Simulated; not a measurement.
# Direct or indirect: SrH2O2 sheet (P-3m1)

```
Sr O H
1.0
     3.91184   -0.02531    0.00000
     1.97896    3.37444    0.00000
     0.00000    0.00000   19.30000
Sr O H
1 2 2
Direct
  0.29509 0.36633 0.50000
  0.96176 0.03305 0.56126
  0.62838 0.69966 0.43874
  0.96179 0.03305 0.61141
  0.62837 0.69963 0.38859
```

Method: PBE, independent particles, without spin-orbit coupling, line width 0.15 eV (Gaussian). The band structure gives a fundamental gap of 3.72 eV. The spectrum of vertical transitions near the edge:

| E (eV) | absorbance (%), E ∥ xy |
| --- | --- |
| 3.24 | 0.00 |
| 3.36 | 0.00 |
| 3.48 | 0.02 |
| 3.60 | 0.14 |
| 3.72 | 0.54 |
| 3.84 | 0.89 |
| 3.96 | 0.95 |
| 4.08 | 0.89 |
| 4.20 | 0.83 |
| 4.32 | 0.78 |
| 4.44 | 0.73 |
| 4.56 | 0.69 |
| 4.68 | 0.66 |
| 4.80 | 0.63 |
| 4.92 | 0.66 |

Problem. Is the gap direct or indirect, and about where do vertical transitions set in?

Solution. Direct: the band path has its least direct gap at the fundamental one, 3.72 eV, and the curves rise from there. Lines are broadened by 0.15 eV, which spreads the edge.

Note: cells built here by substitution need not match a known phase.

Measured cost of the runs behind these results (PBE, SrH2O2, 5 atoms, k-mesh 8×8×1, cutoff 420 eV), all on 4 threads of Intel Xeon 6975P-C (Granite Rapids), shared host:

| run | dense mesh | wall time |
| --- | --- | --- |
| cell relaxation | – | 17 s |
| SCF and bands | – | 3 s |
| SCF and optical response | 12×12×1 | 18 s |

[Logs are printed without paths, hosts, clocks, repeated set-up lines and the standing remarks that a program may print on its own settings, such as how far it seeks lower states.]
